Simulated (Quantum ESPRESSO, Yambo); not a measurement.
BP (F-43m), treated twice.

```xyz
2
Lattice="0.0000 2.2690 2.2690 2.2690 0.0000 2.2690 2.2690 2.2690 0.0000" Properties=species:S:1:pos:R:3 pbc="T T T"
B     0.0000    0.0000    0.0000
P     1.1345    1.1345    1.1345
```

The cell and positions come from the Crystallography Open Database and are kept as given unless a step says otherwise.

The first (Yambo, G0W0 on PBE, norm-conserving files, 8×8×8 mesh, 116 bands, screening to 231.3 eV, Godby-Needs plasmon pole) moved the gap on the mesh from 1.28 eV to 2.03 eV.

**Question.** What gap does the second give (Yambo, one-shot COHSEX on PBE, norm-conserving files, 8×8×8 mesh, 116 bands, screening to 231.3 eV, static)?

2.69 eV, that is +0.66 eV from the first. The static limit lacks the factor Z and usually overshoots.

In the one-shot COHSEX run levels were corrected at 2 k points alone, so a gap called «on the mesh» is the least over those, and an edge elsewhere would be missed.

Measured cost of this study's runs, whether or not they are used above (PBE, BP, 2 atoms, k-mesh 8×8×8, cutoff 68 Ry), all on 4 MPI ranks of Arm Neoverse V1, shared host:

| program | run | bands | wall time |
| --- | --- | --- | --- |
| Quantum ESPRESSO's pw.x | SCF | – | 2.1 s |
| Quantum ESPRESSO's pw.x | states at fixed density | 279 | 44 s |

Each time is that of one step. Some steps read the files of earlier runs, which need not all be listed here.

[Paths, hosts, dates, memory and timing lines, banners, echoed tables and standing remarks are left out of the program output.]

[Logs are printed without paths, hosts, clocks, repeated set-up lines and the standing remarks that a program may print on its own settings, such as how far it seeks lower states.]

[Runs of the session that timed out or met a known fault of the program may be left out.]

[Hosts, paths, dates, database ids (printed as entryN), source tags and the programs' standing remarks are cut or masked in the printed files.]

[This study's Quantum ESPRESSO runs used version 7.5.]
